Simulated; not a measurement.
# EuO (Fm-3m): relaxing the cell for a phonon run

Wanted: the relaxed cell of EuO (Fm-3m).

Program: an electronic-structure code. Level of theory: DFT PBEsol+U, scalar-relativistic, plane waves, PAW. Results are calculated unless marked as measured.

**Measured values to reproduce.**

“Epitaxy, stoichiometry, and magnetic properties of Gd-doped EuO films on YSZ (001)” (2009, arxiv:0903.1632) quotes from earlier work for EuO, rock salt (literature value, 300 K): lattice constant a (cubic lattice constant) 5.144 Å [Literature value at room temperature, quoted for substrate matching].

Report form: the programs' logs are mostly left out.

## Step 1: The starting structure

It takes space group Fm-3m (No. 225, cubic). The conventional cell has a = 5.144 Å, b = 5.144 Å, c = 5.144 Å, α = 90.00°, β = 90.00°, γ = 90.00°. Nearest to Eu lie 6 O at 2.57 Å. Nearest to O lie 6 Eu at 2.57 Å. Farther neighbours and most contacts between anions are not listed.

Coordinates:

```cif
data_structure
_symmetry_space_group_name_H-M 'Fm-3m'
_symmetry_Int_Tables_number 225
_cell_length_a 5.1439
_cell_length_b 5.1439
_cell_length_c 5.1439
_cell_angle_alpha 90.000
_cell_angle_beta 90.000
_cell_angle_gamma 90.000
_cell_volume 136.11
loop_
_atom_site_label
_atom_site_type_symbol
_atom_site_symmetry_multiplicity
_atom_site_Wyckoff_symbol
_atom_site_fract_x
_atom_site_fract_y
_atom_site_fract_z
_atom_site_occupancy
Eu1 Eu 4 a 0.00000 0.00000 0.00000 1
O1 O 4 b 0.50000 0.00000 0.00000 1
```

## Step 2: A magnetic order at the starting cell, 2 atoms

Phonons depend on the magnetic state, so simple orders are compared first, at the starting cell. This run starts ferromagnetic.

input.yaml

```yaml
crystal:
  lattice:
    - [0.0, 2.57195, 2.57195]
    - [2.57195, 0.0, 2.57195]
    - [2.57195, 2.57195, 0.0]
  atoms:
    - { symbol: Eu, position: [0.0, 0.0, 0.0], spin: 7.0 }
    - { symbol: O, position: [0.5, 0.5, 0.5] }
kpoints:
  mp_grid: { grid: [10, 10, 10] }
hamiltonian:
  xc: pbesol
  hubbard: { sites: [{ species: Eu, l: f, u_eff: 6.0 }] }
scf:
  occupations: { method: gaussian, width: 0.05 }
  max_iter: 100
output:
  forces: true
  stress: true
  eigenvalues: true
  populations: true
magnetization:
  spin_polarized: true
```

On the command line:

```
$ dft run input.yaml --threads 4 --pin off --max-ram 14336MiB --backend cpu --events-out ev --progress --plain --runs-dir out
```

Wall time 2.7 s (4 threads of Intel Xeon Platinum 8559C (Emerald Rapids), shared host); peak memory 0.48 GiB.

This step gave:

```yaml
magnetization: 7.000 μB
absolute_magnetization: 7.207 μB
site_moments: 6.747, -0.08911 μB
pressure: -3.149 GPa
volume_per_atom: 17.01 Å³
gap_on_the_k_mesh: 0.1694 eV
gap_by_spin: 0.1694, 3.313 eV
direct_gap_on_mesh: 0.4017 eV
```

The cell carries a net spin moment of 7.00 μB and an absolute one of 7.21 μB.

## Step 3: A magnetic order at the starting cell, 4 atoms

Phonons depend on the magnetic state, so simple orders are compared first, at the starting cell. This run starts antiferromagnetic, q = (0.5, 0.5, 0.5).

System of this step: EuO (Fm-3m). Symmetry: Fm-3m, No. 225, cubic system. The conventional cell has a = 5.144 Å, b = 5.144 Å, c = 5.144 Å, α = 90.00°, β = 90.00°, γ = 90.00°. Nearest to Eu lie 6 O at 2.57 Å. Nearest to O lie 6 Eu at 2.57 Å. Farther neighbours and most contacts between anions are not listed.

input.yaml, the sections that differ from step 2:

```yaml
crystal:
  lattice:
    - [2.57195, 0.0, -2.57195]
    - [2.57195, -2.57195, 0.0]
    - [-2.57195, -2.57195, -5.1439]
  atoms:
    - { symbol: Eu, position: [0.0, 0.5, 0.5], spin: -7.0 }
    - { symbol: Eu, position: [0.0, 0.0, 0.0], spin: 7.0 }
    - { symbol: O, position: [0.5, 0.25, 0.75] }
    - { symbol: O, position: [0.5, 0.75, 0.25] }
# kpoints, hamiltonian, scf, output, magnetization: as in step 2
```

It took 16 s on 4 threads; peak memory 1 GiB; 57 s of CPU time.

Numbers from this step:

- absolute magnetization: 14.06 μB
- site moments: -6.739, 6.739, -1.29e-7, -1.29e-7 μB
- pressure: -2.720 GPa
- gap on the k-mesh: 0.8907 eV
- gap by spin: 0.8907, 0.8908 eV
- direct gap on mesh: 1.011 eV

At this level the gap is 0.89 eV on the k-mesh of the self-consistent run, which can miss the band edges. The cell carries a net spin moment of 0.00 μB and an absolute one of 14.06 μB, so the moments cancel.

## Step 4: A magnetic order at the starting cell, 4 atoms (run 2)

Phonons depend on the magnetic state, so simple orders are compared first, at the starting cell. This run starts antiferromagnetic, q = (0.5, 0.5, 0).

input.yaml, the sections that differ from step 3:

```yaml
crystal:
  lattice:
    - [2.57195, -2.57195, 0.0]
    - [-2.57195, -2.57195, 0.0]
    - [0.0, 0.0, -5.1439]
  atoms:
    - { symbol: Eu, position: [0.5, 0.5, 0.5], spin: -7.0 }
    - { symbol: Eu, position: [0.0, 0.0, 0.0], spin: 7.0 }
    - { symbol: O, position: [0.5, 0.5, 0.0] }
    - { symbol: O, position: [0.0, 0.0, 0.5] }
kpoints:
  mp_grid: { grid: [8, 8, 6] }
# hamiltonian, scf, output, magnetization: as in step 3
```

Wall time 8 s (4 threads); peak memory 0.69 GiB.

The cell carries a net spin moment of 0.00 μB and an absolute one of 14.03 μB, so the moments cancel.

## Step 5: The orders compared

An antiferromagnetic start is carried into the relaxation if it ends more than 3 meV per atom below the ferromagnetic start.

This step gave:

```
start carried on : ferromagnetic
```

Orders, by row:

```
                        starting order  atoms  energy from the first start (meV/atom)  largest moment (μB)  gap on mesh (eV)  net moment of the cell (μB)  order kept
                         ferromagnetic      2                                       0                 6.75              0.17                            7         yes
antiferromagnetic, q = (0.5, 0.5, 0.5)      4                                    11.2                 6.74              0.89                            0         yes
  antiferromagnetic, q = (0.5, 0.5, 0)      4                                      12                 6.73              0.69                            0         yes
```

The start carried on is the ferromagnetic one.

## Step 6: Probe on a coarse mesh

First a cheap look: the gap decides the mesh and the occupations, the pressure tells how far the cell has to move.

System of this step: EuO (Fm-3m). Symmetry: Fm-3m, No. 225, cubic system. Conventional cell: a = 5.144 Å, b = 5.144 Å, c = 5.144 Å, α = 90.00°, β = 90.00°, γ = 90.00°. Nearest to Eu lie 6 O at 2.57 Å. O has 6 Eu at 2.57 Å nearest. Farther neighbours and most contacts between anions are not listed.

input.yaml, the sections that differ from step 4:

```yaml
crystal:
  lattice:
    - [0.0, 2.57195, 2.57195]
    - [2.57195, 0.0, 2.57195]
    - [2.57195, 2.57195, 0.0]
  atoms:
    - { symbol: Eu, position: [0.0, 0.0, 0.0], spin: 7.0 }
    - { symbol: O, position: [0.5, 0.5, 0.5] }
kpoints:
  mp_grid: { grid: [6, 6, 6] }
scf:
  occupations: { method: gaussian, width: 0.1 }
  lower_state_search: "off"
# hamiltonian, output, magnetization: as in step 4
```

Run time: 0.87 s. Hardware: 4 threads; peak memory 0.37 GiB; 2.5 s of CPU time.

A gap read on the k-mesh alone can miss the band edges.

Numbers from this step:

```yaml
absolute_magnetization: 7.205 μB
site_moments: 6.748, -0.08816 μB
pressure: -3.115 GPa
gap_on_the_k_mesh: 0.1678 eV
gap_by_spin: 0.1678, 3.310 eV
direct_gap_on_mesh: 0.4004 eV
```

The coarse mesh shows a gap of 0.17 eV and a pressure of -3.1 GPa.

## Step 7: Bringing the structure to rest, k-mesh 10×10×10, smearing width 0.01 eV

The cell and atoms are relaxed, since residual forces and stress would shift the frequencies.

input.yaml

```yaml
crystal:
  lattice:
    - [0.0, 2.57195, 2.57195]
    - [2.57195, 0.0, 2.57195]
    - [2.57195, 2.57195, 0.0]
  atoms:
    - { symbol: Eu, position: [0.0, 0.0, 0.0], spin: 7.42 }
    - { symbol: O, position: [0.5, 0.5, 0.5] }
kpoints:
  mp_grid: { grid: [10, 10, 10] }
hamiltonian:
  xc: pbesol
  hubbard: { sites: [{ species: Eu, l: f, u_eff: 6.0 }] }
scf:
  occupations: { method: gaussian, width: 0.01 }
output:
  forces: true
  stress: true
  eigenvalues: true
  populations: true
  write_density: true
  write_potential: true
  elf: true
  volumetric_format: npy
magnetization:
  spin_polarized: true
relax:
  adjacent_minimum: "off"
  f_tol: 0.005
  max_steps: 80
  cell: { stress_tol: 0.05 }
```

It took 6.4 s on 4 threads; peak memory 0.46 GiB.

The steps of the relaxation:

```
step  energy less that of the first step (eV)  largest force component (eV/Å)  pressure (GPa)  volume (Å³)
   1                                   0.0000                          0.0000           -3.15        34.03
   2                                  -0.0067                          0.0000            3.58        31.81
   3                                  -0.0147                          0.0000           -0.18        32.95
   4                                  -0.0149                          0.0000           -0.01        32.89
  5*                                  -0.0118                          0.0000           -0.14        32.89
   6                                  -0.0120                          0.0000            0.00        32.84
  7*                                  -0.0118                          0.0000            0.00        32.84
```

Relaxation steps marked * repeat the geometry before them on a plane-wave basis chosen anew for their cell, so energy and pressure can jump there. Relaxation step 2 was tried and not accepted.

The run keeps the 48 symmetry operations that it works with, so distortions that break them were not tested.

```
conventional cell, symmetrised  before  after  change
                         a (Å)   5.144  5.083  -1.2 %
                         b (Å)   5.144  5.083  -1.2 %
                         c (Å)   5.144  5.083  -1.2 %
              volume (Å³/atom)   17.01  16.42  -3.5 %
```

Final coordinates:

```cif
data_structure
_symmetry_space_group_name_H-M 'P 1'
_symmetry_Int_Tables_number 1
_cell_length_a 3.5944
_cell_length_b 3.5944
_cell_length_c 3.5944
_cell_angle_alpha 60.000
_cell_angle_beta 60.000
_cell_angle_gamma 60.000
_cell_volume 32.84
loop_
_atom_site_label
_atom_site_type_symbol
_atom_site_fract_x
_atom_site_fract_y
_atom_site_fract_z
_atom_site_occupancy
Eu1 Eu 0.00000 0.00000 0.00000 1
O2 O 0.50000 0.50000 0.50000 1
```

This step gave:

```
absolute magnetization : 7.212 μB
site moments           : 6.728, -0.09118 μB
pressure               : 0.001832 GPa
volume per atom        : 16.42 Å³
gap on the k-mesh      : 0 eV
```

Spin density in the ac plane of the conventional cell at fractional y = 0.000, with atoms of Eu and O within 0.2 Å of it.

Ten even steps from '0' (0 e/Å³) to '9' (14 e/Å³), each cell a mean:
```
72000000000015
10000000000001
00000000000000
00000000000000
00000000000000
00000023100000
00000179300000
00000157200000
00000011000000
00000000000000
00000000000000
00000000000000
31000000000002
93000000000017
```
Columns run along a (5.1 Å), rows up along c (5.1 Å), edges of the conventional cell, whose origin can differ from the input's. Atoms in or near the plane, at fractional coordinates: Eu at (0.00, 0.00), Eu at (0.50, 0.50), O at (0.50, 0.00), O at (0.00, 0.50).

ELF of down spins in the ac plane of the conventional cell at fractional y = 0.000, with atoms of Eu and O within 0.2 Å of it. It is the smooth field of the valence electrons, not physical close to the nuclei.

Ten even steps from '_' (0.04) to '@' (0.84), each cell a mean:
```
==@@%%::==@@%%##@@##::**@@**
@@@@**..--##@@@@%%++..--@@@@
**++::__..--====--::__..--**
::..______..::--::______..::
##**==__::**%%@@%%==__::++##
%%@@**..++@@@@##@@%%::--%%@@
++%%##::**@@==..##@@--==@@##
##@@##::**@@**==@@%%::==@@%%
@@%%++..--@@@@@@@@**..--##@@
==--::__..--****++::__..--==
--::______..::::..______..::
@@%%==__::++####**==__::**%%
##@@%%::--%%@@%%@@**..++@@@@
..##@@--==@@##++%%##::**@@==
```
Columns run along a (5.1 Å), rows up along c (5.1 Å), edges of the conventional cell, whose origin can differ from the input's. Atoms in or near the plane, at fractional coordinates: Eu at (0.00, 0.00), Eu at (0.50, 0.50), O at (0.50, 0.00), O at (0.00, 0.50).

ELF in the ac plane of the conventional cell at fractional y = 0.000, with atoms of Eu and O within 0.2 Å of it. It is the smooth field of the valence electrons, not physical close to the nuclei.

Values, 14 rows by 14 columns, each cell a mean:
```
0.36 0.71 0.65 0.23 0.37 0.77 0.69 0.62 0.79 0.61 0.19 0.46 0.74 0.50
0.75 0.73 0.48 0.14 0.29 0.65 0.77 0.78 0.73 0.48 0.14 0.30 0.64 0.74
0.49 0.38 0.18 0.06 0.14 0.29 0.37 0.39 0.33 0.20 0.07 0.11 0.30 0.46
0.20 0.16 0.11 0.05 0.06 0.14 0.23 0.25 0.19 0.10 0.05 0.07 0.14 0.19
0.63 0.56 0.35 0.11 0.18 0.48 0.65 0.68 0.58 0.32 0.10 0.20 0.48 0.61
0.76 0.78 0.56 0.16 0.38 0.73 0.71 0.63 0.74 0.58 0.19 0.33 0.73 0.79
0.46 0.76 0.63 0.20 0.49 0.75 0.36 0.16 0.63 0.68 0.25 0.39 0.78 0.62
0.62 0.79 0.61 0.19 0.46 0.74 0.50 0.36 0.71 0.65 0.23 0.37 0.77 0.69
0.78 0.73 0.48 0.14 0.30 0.64 0.74 0.75 0.73 0.48 0.14 0.29 0.65 0.77
0.39 0.33 0.20 0.07 0.11 0.30 0.46 0.49 0.38 0.18 0.06 0.14 0.29 0.37
0.25 0.19 0.10 0.05 0.07 0.14 0.19 0.20 0.16 0.11 0.05 0.06 0.14 0.23
0.68 0.58 0.32 0.10 0.20 0.48 0.61 0.63 0.56 0.35 0.11 0.18 0.48 0.65
0.63 0.74 0.58 0.19 0.33 0.73 0.79 0.76 0.78 0.56 0.16 0.38 0.73 0.71
0.16 0.63 0.68 0.25 0.39 0.78 0.62 0.46 0.76 0.63 0.20 0.49 0.75 0.36
```
Columns run along a (5.1 Å), rows up along c (5.1 Å), edges of the conventional cell, whose origin can differ from the input's. Atoms in or near the plane, at fractional coordinates: Eu at (0.00, 0.00), Eu at (0.50, 0.50), O at (0.50, 0.00), O at (0.00, 0.50).

In this step the volume went from 17.01 to 16.42 Å³/atom.

## Step 8: Relaxation, k-mesh 14×14×14, smearing width 0.1 eV

The relaxation is repeated from its end, on the mesh and smearing that suit the cell and gap now reached.

input.yaml, the sections that differ from step 7:

```yaml
crystal:
  lattice:
    - [0.0, 2.5416091146, 2.5416091146]
    - [2.5416091146, 0.0, 2.5416091146]
    - [2.5416091146, 2.5416091146, 0.0]
  atoms:
    - { symbol: Eu, position: [0.0, 0.0, 0.0], spin: 7.4 }
    - { symbol: O, position: [0.5, 0.5, 0.5] }
kpoints:
  mp_grid: { grid: [14, 14, 14] }
scf:
  occupations: { method: gaussian, width: 0.1 }
output:
  forces: true
  stress: true
  eigenvalues: true
  populations: true
# hamiltonian, magnetization, relax: as in step 7
```

The job ended after 4.2 s (4 threads; peak memory 0.53 GiB).

Little changed from the start: no atom moved by 0.005 Å and no cell edge by 0.1 %.

This step gave:

* absolute magnetization: 7.211 μB
* site moments: 6.728, -0.09081 μB
* pressure: 0.02938 GPa

In this step the volume went from 16.42 to 16.42 Å³/atom.

## Step 9: Relaxing to small forces for the phonons

Phonons need a cell at rest on their own settings, so the relaxation is repeated with tight tolerances on forces and stress on the k mesh and occupations of the first response run.

input.yaml, the sections that differ from step 8:

```yaml
kpoints:
  mp_grid: { grid: [16, 16, 16] }
scf:
  occupations: { method: gaussian, width: 0.15 }
relax:
  adjacent_minimum: "off"
  f_tol: 0.001
  max_steps: 60
  cell: { stress_tol: 0.01 }
# crystal, hamiltonian, output, magnetization: as in step 8
```

The job ended after 8.6 s (4 threads; peak memory 0.59 GiB).

Little changed from the start: no atom moved by 0.005 Å and no cell edge by 0.1 %.

Numbers from this step:

| Quantity | Value |
| --- | --- |
| absolute magnetization | 7.212 μB |
| site moments | 6.728, -0.09093 μB |
| pressure | 9.51e-4 GPa |

The forces vanish by symmetry and the pressure is 0.001 GPa, within the tolerances set. The cell now holds 16.42 Å³/atom.

## Step 10: Summary of results

| Item | Value |
| --- | --- |
| space group after relaxation (within 0.01 Å) | Fm-3m |
| lattice constant a | 5.084 Å |
| lattice constant b | 5.084 Å |
| lattice constant c | 5.084 Å |
| volume per atom | 16.4 Å³ |

The forces vanish by symmetry and the pressure is 0.001 GPa, within the tolerances set. The cell now holds 16.42 Å³/atom. The relaxation keeps the symmetry of its start, so it says nothing on stability against lower symmetry. The magnetic state is the one that the run reached from its starting moments; a lower one was not ruled out. Spin-orbit coupling is left out, which can matter for the heavy elements here.

Comparison with the measured values:

| quantity | measured | PBEsol+U, PAW |
| --- | --- | --- |
| lattice constant a (Å) | 5.144 | 5.084 (-1.2 %) |

Measured values from arxiv:0903.1632 (2009).

Verdict: The lattice constant a is off by -1.2 %. The magnetic state of these runs (an ordered one) need not be that of the sample, so the match is not graded. For lattice constants the calculation has a static lattice, without zero-point motion or thermal expansion (measured at up to 300 K).

[Logs are printed without paths, hosts, clocks, repeated set-up lines and the standing remarks that a program may print on its own settings, such as how far it seeks lower states.]

[Hosts, paths, dates, database ids (printed as entryN), source tags and the programs' standing remarks are cut or masked in the printed files.]
